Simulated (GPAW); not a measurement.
Entries from a set of simulations; values are calculated unless marked as measured.

```cif
data_alas
_symmetry_space_group_name_H-M 'F-43m'
_symmetry_Int_Tables_number 216
_cell_length_a 5.6608
_cell_length_b 5.6608
_cell_length_c 5.6608
_cell_angle_alpha 90.000
_cell_angle_beta 90.000
_cell_angle_gamma 90.000
_cell_volume 181.40
loop_
_atom_site_label
_atom_site_type_symbol
_atom_site_symmetry_multiplicity
_atom_site_Wyckoff_symbol
_atom_site_fract_x
_atom_site_fract_y
_atom_site_fract_z
_atom_site_occupancy
As1 As 4 c 0.25000 0.25000 0.25000 1
Al1 Al 4 a 0.00000 0.00000 0.00000 1
_calc_subject 'How AlAs absorbs and reflects light'
_calc_method 'DFT, LDA, plane-wave PAW (GPAW data sets), scalar-relativistic, RPA, optical limit'
_calc_program 'GPAW 26.7.0'
_calc_settings 'response mesh 11×11×11, line width 0.15 eV, local field cutoff 50 eV, cutoff 500 eV, RPA kernel'
_calc_cost '1 run, 5.5 s in all on 1 thread of Arm Neoverse V1, shared host (the runs of this entry)'
_calc_notes 'Excitons and phonon-assisted transitions are missing; LDA gaps are as a rule too small, which pulls the onset down and ε∞ up. Distinct maxima of Im ε, read by a parabola through the highest points, lie at 2.97 eV (8.4), 4.17 eV (24) and 4.89 eV (14).'
_calc_electronic_dielectric_constant_eps_infinity_mean_over_x_y_and_z_by_symmetry_where_fewer_were_run_rpa '9.23'
_calc_main_peak_of_im_epsilon_first_axis '4.17 eV'
```

[Machine, clock and banner lines and Python warnings are left out of the logs.]

[Logs are printed without paths, hosts, clocks, repeated set-up lines and the standing remarks that a program may print on its own settings, such as how far it seeks lower states.]

[Hosts, paths, dates, database ids (printed as entryN), source tags and the programs' standing remarks are cut or masked in the printed files.]
